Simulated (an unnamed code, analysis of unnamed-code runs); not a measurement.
# AlGaN2 (P3m1), nudged elastic band: H transfer from N to N (q = +1), part 2 of 2

Aim: the barrier of one jump in AlGaN2 (P3m1) at charge +1: H transfer from N to N. The model is a cell of 72 host atoms with 1 H put in; H is the atom that moves.

unnamed code; plane-wave PAW DFT, HSE06; nudged elastic band between two relaxed defect structures at fixed charge in a uniform background.

So far: Starting point; Relaxation of the start point, charge +1; Relaxation of the end point, charge +1.

## (4) Nudged elastic band, charge +1

3 movable images are laid between the ends on a pair-potential path, which keeps atoms from colliding in the first guess. Each image feels the true force across the path and a spring force along it. The highest image is set to climb to the top of the path.

This step: plane-wave PAW DFT, HSE06; nudged elastic band between two relaxed defect structures at fixed charge in a uniform background.

qp1.neb/input.yaml reads:

```yaml
crystal:
  lattice:
    - [9.44005651, 0.0, 0.0]
    - [-4.72002825, 8.17532875, 0.0]
    - [0.0, 0.0, 10.19263617]
  atoms:
    - { symbol: Al, position: [0.00198973, 0.00088947, 0.50130073] }
    - { symbol: Ga, position: [0.22131344, 0.0967864, 0.24130043] }
    - { symbol: "N", position: [0.2235417, 0.11080384, 0.05402389] }
    - { symbol: "N", position: [0.0034041, 0.0026388, 0.3139249] }
    - { symbol: Al, position: [-0.00063258, -0.00019727, 0.9985276] }
    - { symbol: Ga, position: [0.22296366, 0.11111536, 0.75040856] }
    - { symbol: "N", position: [0.22499743, 0.11261417, 0.55750601] }
    - { symbol: "N", position: [0.00076975, 0.00097969, 0.81355772] }
    - { symbol: Al, position: [0.00200395, 0.33540786, 0.50113635] }
    - { symbol: Ga, position: [0.22130154, 0.45846233, 0.24180578] }
    - { symbol: "N", position: [0.22364499, 0.44643663, 0.05425578] }
    - { symbol: "N", position: [0.00318479, 0.33595925, 0.3137301] }
    - { symbol: Al, position: [-0.00050518, 0.33391521, 0.99862833] }
    - { symbol: Ga, position: [0.222984, 0.44662284, 0.75037631] }
    - { symbol: "N", position: [0.22501828, 0.44608026, 0.55747354] }
    - { symbol: "N", position: [0.0008344, 0.3347106, 0.81360439] }
    - { symbol: Al, position: [0.00163782, 0.66793844, 0.50036338] }
    - { symbol: Ga, position: [0.2225755, 0.77844125, 0.24898335] }
    - { symbol: "N", position: [0.22329812, 0.77848005, 0.05682996] }
    - { symbol: "N", position: [0.00034205, 0.667664, 0.31410323] }
    - { symbol: Al, position: [0.00068742, 0.66746786, 0.99987964] }
    - { symbol: Ga, position: [0.22289044, 0.77880639, 0.74865198] }
    - { symbol: "N", position: [0.22383068, 0.77875552, 0.55637846] }
    - { symbol: "N", position: [0.00105671, 0.66797111, 0.81419987] }
    - { symbol: Al, position: [0.33559505, 0.00107824, 0.50111345] }
    - { symbol: Ga, position: [0.55774421, 0.11129349, 0.24863577] }
    - { symbol: "N", position: [0.55679719, 0.11154524, 0.05682836] }
    - { symbol: "N", position: [0.33630582, -0.00016861, 0.31460765] }
    - { symbol: Al, position: [0.33558935, -0.00019679, 0.99763816] }
    - { symbol: Ga, position: [0.55731885, 0.1124518, 0.74910934] }
    - { symbol: "N", position: [0.55787784, 0.11232273, 0.55667094] }
    - { symbol: "N", position: [0.33498703, 0.00092328, 0.81310438] }
    - { symbol: Al, position: [0.33955597, 0.33685371, 0.51283415] }
    - { symbol: Ga, position: [0.56259013, 0.4487568, 0.24761314] }
    - { symbol: "N", position: [0.5541136, 0.44395886, 0.05866655] }
    - { symbol: "N", position: [0.31884303, 0.3262744, 0.31922748] }
    - { symbol: Al, position: [0.33329901, 0.33379756, 0.99830296] }
    - { symbol: Ga, position: [0.55834709, 0.44658694, 0.75143574] }
    - { symbol: "N", position: [0.5603809, 0.44709557, 0.55830591] }
    - { symbol: "N", position: [0.33453364, 0.33468127, 0.8131733] }
    - { symbol: Al, position: [0.33562212, 0.66870096, 0.5011193] }
    - { symbol: Ga, position: [0.55768359, 0.78127295, 0.24863338] }
    - { symbol: "N", position: [0.55683901, 0.77908264, 0.05682339] }
    - { symbol: "N", position: [0.33632806, 0.67092245, 0.31464719] }
    - { symbol: Al, position: [0.33558176, 0.66991124, 0.99774782] }
    - { symbol: Ga, position: [0.55732656, 0.77973586, 0.74915376] }
    - { symbol: "N", position: [0.55788032, 0.77938054, 0.55674378] }
    - { symbol: "N", position: [0.33501231, 0.66889723, 0.81314978] }
    - { symbol: Al, position: [0.66923045, 0.00176259, 0.50043234] }
    - { symbol: Ga, position: [0.89041397, 0.11276484, 0.24787302] }
    - { symbol: "N", position: [0.89076018, 0.112273, 0.05632688] }
    - { symbol: "N", position: [0.66984484, 0.00235209, 0.3142601] }
    - { symbol: Al, position: [0.66834442, 0.00134152, 0.99921652] }
    - { symbol: Ga, position: [0.89026472, 0.11258338, 0.74878584] }
    - { symbol: "N", position: [0.8918165, 0.11282691, 0.55616798] }
    - { symbol: "N", position: [0.66838865, 0.00167038, 0.81378217] }
    - { symbol: Al, position: [0.66888382, 0.33416207, 0.50143927] }
    - { symbol: Ga, position: [0.88869003, 0.4454621, 0.24962825] }
    - { symbol: "N", position: [0.88936214, 0.44496269, 0.05755937] }
    - { symbol: "N", position: [0.66438671, 0.33345285, 0.31485192] }
    - { symbol: Al, position: [0.66742489, 0.33328626, 1.00005113] }
    - { symbol: Ga, position: [0.88999632, 0.44603476, 0.7494024] }
[... 2 lines left out ...]
    - { symbol: Al, position: [0.66884473, 0.66900002, 0.50153043] }
    - { symbol: Ga, position: [0.88864948, 0.77808183, 0.24969583] }
[... 2 lines left out ...]
    - { symbol: Al, position: [0.66744007, 0.66846172, 1.00003383] }
    - { symbol: Ga, position: [0.88998529, 0.77874165, 0.74938894] }
[... 2 lines left out ...]
    - { symbol: H, position: [0.19682323, 0.26369099, 0.34669819] }
total_charge: 1
basis:
  ecutwfc: 420
  xc_grid: 2
hamiltonian:
  xc: hse06
kpoints:
  mp_grid: { grid: [1, 1, 1], shift: [0.25, 0.25, 0.25] }
scf:
  occupations: { method: fixed }
  max_iter: 100
output:
  forces: true
neb:
  images: 3
  f_tol: 0.06
  climbing: true
  initial_path: idpp
  max_iterations: 45
  order_check: false
  final_atoms:
    - { symbol: Al, position: [0.00094484, -0.00014638, 0.49892223] }
    - { symbol: Ga, position: [0.2230538, 0.11177624, 0.24849204] }
[... 2 lines left out ...]
    - { symbol: Al, position: [0.00122728, 0.00059251, 0.99992427] }
    - { symbol: Ga, position: [0.22243241, 0.1102379, 0.74943048] }
[... 2 lines left out ...]
    - { symbol: Al, position: [-0.01367107, 0.32641965, 0.50038767] }
    - { symbol: Ga, position: [0.22351814, 0.44541975, 0.24133361] }
[... 2 lines left out ...]
    - { symbol: Al, position: [-0.00087136, 0.33313067, 0.99893771] }
    - { symbol: Ga, position: [0.22321701, 0.44577793, 0.76044116] }
[... 2 lines left out ...]
    - { symbol: Al, position: [0.00098247, 0.66800547, 0.4989589] }
    - { symbol: Ga, position: [0.22306553, 0.77884619, 0.24860297] }
[... 2 lines left out ...]
    - { symbol: Al, position: [0.00125105, 0.6677434, 0.99997106] }
    - { symbol: Ga, position: [0.22249559, 0.7801704, 0.7495632] }
[... 2 lines left out ...]
    - { symbol: Al, position: [0.33495069, 0.00117347, 0.4992072] }
    - { symbol: Ga, position: [0.55674654, 0.11222309, 0.2487192] }
[... 2 lines left out ...]
    - { symbol: Al, position: [0.33507133, 0.00115944, 1.00017391] }
    - { symbol: Ga, position: [0.55671069, 0.11226169, 0.74917073] }
[... 2 lines left out ...]
    - { symbol: Al, position: [0.34169777, 0.32726219, 0.49999607] }
    - { symbol: Ga, position: [0.55717388, 0.44589984, 0.24850303] }
[... 2 lines left out ...]
    - { symbol: Al, position: [0.33577498, 0.3332218, 0.99883263] }
    - { symbol: Ga, position: [0.55873935, 0.44653494, 0.74942824] }
[... 2 lines left out ...]
    - { symbol: Al, position: [0.34260196, 0.68272957, 0.50040737] }
    - { symbol: Ga, position: [0.55719243, 0.7788515, 0.2485861] }
[... 2 lines left out ...]
    - { symbol: Al, position: [0.33586267, 0.66986188, 0.99894658] }
    - { symbol: Ga, position: [0.55898725, 0.78013476, 0.74961741] }
[... 2 lines left out ...]
    - { symbol: Al, position: [0.66795235, 0.00106145, 0.49921641] }
    - { symbol: Ga, position: [0.89010639, 0.11177176, 0.24857933] }
[... 2 lines left out ...]
    - { symbol: Al, position: [0.66785796, 0.00113716, 1.00024843] }
    - { symbol: Ga, position: [0.88884094, 0.10999084, 0.74960744] }
[... 2 lines left out ...]
    - { symbol: Al, position: [0.66783508, 0.33404588, 0.49920664] }
    - { symbol: Ga, position: [0.89011255, 0.44589977, 0.24859783] }
    - { symbol: "N", position: [0.89056186, 0.4450337, 0.05622443] }
    - { symbol: "N", position: [0.66790469, 0.33446911, 0.31373384] }
    - { symbol: Al, position: [0.66783624, 0.33392578, 1.00017074] }
    - { symbol: Ga, position: [0.88881106, 0.4464746, 0.74955259] }
    - { symbol: "N", position: [0.88917307, 0.44569677, 0.55708436] }
    - { symbol: "N", position: [0.66756497, 0.33415385, 0.81417403] }
    - { symbol: Al, position: [0.66913062, 0.66803785, 0.49892383] }
    - { symbol: Ga, position: [0.89012429, 0.77883535, 0.24869444] }
    - { symbol: "N", position: [0.89046965, 0.7785407, 0.05649531] }
    - { symbol: "N", position: [0.66778815, 0.66771501, 0.3135571] }
    - { symbol: Al, position: [0.66839924, 0.66776153, 0.99992799] }
    - { symbol: Ga, position: [0.8901227, 0.77884613, 0.74903024] }
    - { symbol: "N", position: [0.89052844, 0.77847116, 0.55650972] }
    - { symbol: "N", position: [0.66800882, 0.6678794, 0.8138504] }
    - { symbol: H, position: [0.22199274, 0.44735812, 0.4481073] }
```

Launch:

```sh
$ dft run input.yaml --threads 32 --pin off --max-ram 84787MiB --backend cuda --events-out ev --progress --plain --runs-dir out --max-vram 78GiB
```

The program printed:

```text
Warning: neb: disabling space-group detection — the band's intermediate images generally break the endpoint symmetry, so the full k-mesh is solved, and no spatial operation symmetrises the density, ex [...]
[...]
Crystal: 73 atoms, lattice volume = 786.622 Å³
Basis set: ecut = 420 eV, 15335 PW (Γ), exchange–correlation on 128×128×144 points (8 copies of the dense FFT grid, shifted against one another)
Bands: 307, of which v1, the nominal top of the filled ones, is band 234 counted from 1 (233 counted from 0)
[...]
k-points: 1
[...]
SCF 1 converged in 10 iterations: F = -91683.995750 eV  dr2 = 9.76e-8
[...]
hybrid outer 1: dexx = +2.107e-1 eV, tail = 4.15e-4 eV
[...]
SCF 92 converged in 2 iterations: F = -91701.384677 eV  dr2 = 4.14e-9
[...]
SCF 100 converged in 7 iterations: F = -91701.385950 eV  dr2 = 5.02e-9
[...]
hybrid outer 1: dexx = +1.170e-2 eV, tail = 8.74e-5 eV
[...]
SCF 131 converged in 2 iterations: F = -91700.654660 eV  dr2 = 8.40e-9
[...]
```

Elapsed: 2.2 min, on 1 × NVIDIA GB200 with 32 threads of Arm Neoverse V2, shared host; peak memory 3 GiB.

Images along the path:

```csv
image,path (Å),energy (eV),"H73: x, y, z (Å)"
0,0.000,0.0000,"0.613, 2.156, 3.534"
1,0.661,0.1070,"0.625, 2.742, 3.690"
2,1.322,0.1530,"0.895, 3.316, 3.777"
3,1.984,0.8310,"0.578, 3.307, 4.267"
4,2.862,0.1150,"-0.016, 3.657, 4.567"
```

Read from the output:

```yaml
free_energy: -91700.6547 eV
barrier_forward: 0.8312 eV
barrier_backward: 0.7162 eV
end_less_start: 0.1150 eV
hop_length: 1.928 Å
```

Track of the atom that was set to move:

| image | x (Å) | y (Å) | z (Å) | nearest neighbour | distance (Å) |
| --- | --- | --- | --- | --- | --- |
| 0 | 0.613 | 2.156 | 3.534 | N | 1.036 |
| 1 | 0.625 | 2.742 | 3.69 | N | 1.026 |
| 2 | 0.895 | 3.316 | 3.777 | N | 1.029 |
| 3 | 0.578 | 3.307 | 4.267 | N | 1.37 |
| 4 | -0.016 | 3.657 | 4.567 | N | 1.03 |

The band met its tolerance of 0.06 eV/Å after 14 iterations, with image 3 on top (the start counts as 0). H73, which moves farthest between the ends, has 1 N at 1.04 Å nearest at the start and 2 N at 1.37 Å at the top.

## (5) Single point at the start point, PBEsol

Three single points with PBEsol show how much the barrier depends on that choice; lattice and path are kept. The start is shown; top and end are run alike.

This step: plane-wave PAW DFT, PBEsol; single point of a defect supercell on a structure of the HSE06 path.

qp1.start.pbesol/input.yaml reads:

```yaml
crystal:
  lattice:
    - [9.44005651, 0.0, 0.0]
    - [-4.72002825, 8.17532875, 0.0]
    - [0.0, 0.0, 10.19263617]
  atoms:
    - { symbol: Al, position: [0.00198973, 0.00088947, 0.50130073] }
    - { symbol: Ga, position: [0.22131344, 0.0967864, 0.24130043] }
    - { symbol: "N", position: [0.2235417, 0.11080384, 0.05402389] }
    - { symbol: "N", position: [0.0034041, 0.0026388, 0.3139249] }
    - { symbol: Al, position: [-0.00063258, -0.00019727, 0.9985276] }
    - { symbol: Ga, position: [0.22296366, 0.11111536, 0.75040856] }
    - { symbol: "N", position: [0.22499743, 0.11261417, 0.55750601] }
    - { symbol: "N", position: [0.00076975, 0.00097969, 0.81355772] }
    - { symbol: Al, position: [0.00200395, 0.33540786, 0.50113635] }
    - { symbol: Ga, position: [0.22130154, 0.45846233, 0.24180578] }
    - { symbol: "N", position: [0.22364499, 0.44643663, 0.05425578] }
    - { symbol: "N", position: [0.00318479, 0.33595925, 0.3137301] }
    - { symbol: Al, position: [-0.00050518, 0.33391521, 0.99862833] }
    - { symbol: Ga, position: [0.222984, 0.44662284, 0.75037631] }
    - { symbol: "N", position: [0.22501828, 0.44608026, 0.55747354] }
    - { symbol: "N", position: [0.0008344, 0.3347106, 0.81360439] }
    - { symbol: Al, position: [0.00163782, 0.66793844, 0.50036338] }
    - { symbol: Ga, position: [0.2225755, 0.77844125, 0.24898335] }
    - { symbol: "N", position: [0.22329812, 0.77848005, 0.05682996] }
    - { symbol: "N", position: [0.00034205, 0.667664, 0.31410323] }
    - { symbol: Al, position: [0.00068742, 0.66746786, 0.99987964] }
    - { symbol: Ga, position: [0.22289044, 0.77880639, 0.74865198] }
    - { symbol: "N", position: [0.22383068, 0.77875552, 0.55637846] }
    - { symbol: "N", position: [0.00105671, 0.66797111, 0.81419987] }
    - { symbol: Al, position: [0.33559505, 0.00107824, 0.50111345] }
    - { symbol: Ga, position: [0.55774421, 0.11129349, 0.24863577] }
    - { symbol: "N", position: [0.55679719, 0.11154524, 0.05682836] }
    - { symbol: "N", position: [0.33630582, -0.00016861, 0.31460765] }
    - { symbol: Al, position: [0.33558935, -0.00019679, 0.99763816] }
    - { symbol: Ga, position: [0.55731885, 0.1124518, 0.74910934] }
    - { symbol: "N", position: [0.55787784, 0.11232273, 0.55667094] }
    - { symbol: "N", position: [0.33498703, 0.00092328, 0.81310438] }
    - { symbol: Al, position: [0.33955597, 0.33685371, 0.51283415] }
    - { symbol: Ga, position: [0.56259013, 0.4487568, 0.24761314] }
    - { symbol: "N", position: [0.5541136, 0.44395886, 0.05866655] }
    - { symbol: "N", position: [0.31884303, 0.3262744, 0.31922748] }
    - { symbol: Al, position: [0.33329901, 0.33379756, 0.99830296] }
    - { symbol: Ga, position: [0.55834709, 0.44658694, 0.75143574] }
    - { symbol: "N", position: [0.5603809, 0.44709557, 0.55830591] }
    - { symbol: "N", position: [0.33453364, 0.33468127, 0.8131733] }
    - { symbol: Al, position: [0.33562212, 0.66870096, 0.5011193] }
    - { symbol: Ga, position: [0.55768359, 0.78127295, 0.24863338] }
    - { symbol: "N", position: [0.55683901, 0.77908264, 0.05682339] }
    - { symbol: "N", position: [0.33632806, 0.67092245, 0.31464719] }
    - { symbol: Al, position: [0.33558176, 0.66991124, 0.99774782] }
    - { symbol: Ga, position: [0.55732656, 0.77973586, 0.74915376] }
    - { symbol: "N", position: [0.55788032, 0.77938054, 0.55674378] }
    - { symbol: "N", position: [0.33501231, 0.66889723, 0.81314978] }
    - { symbol: Al, position: [0.66923045, 0.00176259, 0.50043234] }
    - { symbol: Ga, position: [0.89041397, 0.11276484, 0.24787302] }
    - { symbol: "N", position: [0.89076018, 0.112273, 0.05632688] }
    - { symbol: "N", position: [0.66984484, 0.00235209, 0.3142601] }
    - { symbol: Al, position: [0.66834442, 0.00134152, 0.99921652] }
    - { symbol: Ga, position: [0.89026472, 0.11258338, 0.74878584] }
    - { symbol: "N", position: [0.8918165, 0.11282691, 0.55616798] }
    - { symbol: "N", position: [0.66838865, 0.00167038, 0.81378217] }
    - { symbol: Al, position: [0.66888382, 0.33416207, 0.50143927] }
    - { symbol: Ga, position: [0.88869003, 0.4454621, 0.24962825] }
    - { symbol: "N", position: [0.88936214, 0.44496269, 0.05755937] }
    - { symbol: "N", position: [0.66438671, 0.33345285, 0.31485192] }
    - { symbol: Al, position: [0.66742489, 0.33328626, 1.00005113] }
    - { symbol: Ga, position: [0.88999632, 0.44603476, 0.7494024] }
    - { symbol: "N", position: [0.89093051, 0.4456442, 0.556616] }
    - { symbol: "N", position: [0.66789025, 0.33453805, 0.81480755] }
    - { symbol: Al, position: [0.66884473, 0.66900002, 0.50153043] }
    - { symbol: Ga, position: [0.88864948, 0.77808183, 0.24969583] }
    - { symbol: "N", position: [0.88938083, 0.77818752, 0.05762973] }
    - { symbol: "N", position: [0.66436513, 0.66588098, 0.31497728] }
    - { symbol: Al, position: [0.66744007, 0.66846172, 1.00003383] }
    - { symbol: Ga, position: [0.88998529, 0.77874165, 0.74938894] }
    - { symbol: "N", position: [0.89088539, 0.77904341, 0.55660792] }
    - { symbol: "N", position: [0.66791776, 0.66826035, 0.81480072] }
    - { symbol: H, position: [0.19682323, 0.26369099, 0.34669819] }
total_charge: 1
basis:
  ecutwfc: 420
  xc_grid: 2
hamiltonian:
  xc: pbesol
kpoints:
  mp_grid: { grid: [1, 1, 1], shift: [0.25, 0.25, 0.25] }
scf:
  occupations: { method: fixed }
  max_iter: 100
output:
  forces: true
  eigenvalues: true
checkpoint:
  write: "../qp1.start.pbesol.run"
  compress: false
  write_wavefunctions: false
  write_every: 100000
```

The program printed:

```text
[...]
Crystal: 73 atoms, lattice volume = 786.622 Å³
Basis set: ecut = 420 eV, 15335 PW (Γ), exchange–correlation on 128×128×144 points (8 copies of the dense FFT grid, shifted against one another)
Bands: 307, of which v1, the nominal top of the filled ones, is band 234 counted from 1 (233 counted from 0)
[...]
SCF iter   1: F=—  HF=-90544.205608 eV  |F-HF|=—  |Δ(HF+E_count)|=         —  Δρ=1.25e-2  dr2=1.58e0  ethr=1.77e-3  ⟨swp⟩=5.0  Hψ=993  notcnv=0  defer=70
[...]
SCF iter   2: F=—  HF=-90543.760563 eV  |F-HF|=—  |Δ(HF+E_count)|=   4.45e-1  Δρ=2.67e-3  dr2=9.95e-2  ethr=3.37e-4  ⟨swp⟩=2.0  Hψ=440  notcnv=0  defer=71
[...]
automatic band count: iteration 3 solves 271 bands in place of 307: the levels show a gap, and the empty bands left out lie too high to hold charge; the band table lists the bands solved (type scf.n_e [...]
[...]
SCF iter   6: F=—  HF=-90543.712737 eV  |F-HF|=—  |Δ(HF+E_count)|=   2.10e-4  Δρ=7.51e-5  dr2=6.56e-5  ethr=1.15e-7  ⟨swp⟩=2.0  Hψ=473  notcnv=0  defer=31
SCF iter   7: F=—  HF=-90543.713017 eV  |F-HF|=—  |Δ(HF+E_count)|=   2.80e-4  Δρ=3.47e-5  dr2=8.85e-6  ethr=1.40e-8  ⟨swp⟩=3.0  Hψ=505  notcnv=0  defer=31
[...]
SCF 1 converged in 9 iterations: F = -90543.713016 eV  dr2 = 8.62e-8
[...]
SCF converged after 9 iterations
[...]
--- Band table (eV) ---
[...]
```

Run time: 1.5 s. Hardware: 1 × NVIDIA GB200 with 32 threads; peak memory 1.3 GiB; 3.5 s of CPU time.

The column dr2 measures how far the density is from self-consistency, as an energy; F and HF (Harris–Foulkes) agree once it is small.

Read from the output:

```yaml
free_energy: -90543.7130 eV
```

## (6) Barrier from single points, PBEsol

Analysis of the runs above: barrier from PBEsol single points on the HSE06 path.

It gives:

| Quantity | Value |
| --- | --- |
| barrier forward | 0.6410 eV |
| barrier backward | 0.5201 eV |
| end less start | 0.1209 eV |

This gives 0.641 eV against the band's 0.831 eV.

## (7) Summary of results

```
barrier forward                         : 0.83 eV
barrier backward                        : 0.72 eV
end less start                          : 0.11 eV
hop length                              : 1.93 Å
band iterations, as the log counts them : 14
barrier from single points, PBEsol      : 0.64 eV
```

The top of the band lies 0.83 eV above the start and 0.72 eV above the end. For hydrogen, zero-point energy and tunnelling change the rate much, so no rate follows from this barrier alone. Across functionals on this path (HSE06 0.831 and PBEsol 0.641 eV) the forward values spread by 0.190 eV. The order of the top as a saddle was not checked for all atoms, so a bent path could be lower. No image-charge correction is applied; it largely cancels along a path if the charge stays localised alike. Keep in mind: one k-point off the zone centre stands for the whole zone.

[Logs are printed without paths, hosts, clocks, repeated set-up lines and the standing remarks that a program may print on its own settings, such as how far it seeks lower states.]

[Hosts, paths, dates, database ids (printed as entryN), source tags and the programs' standing remarks are cut or masked in the printed files.]
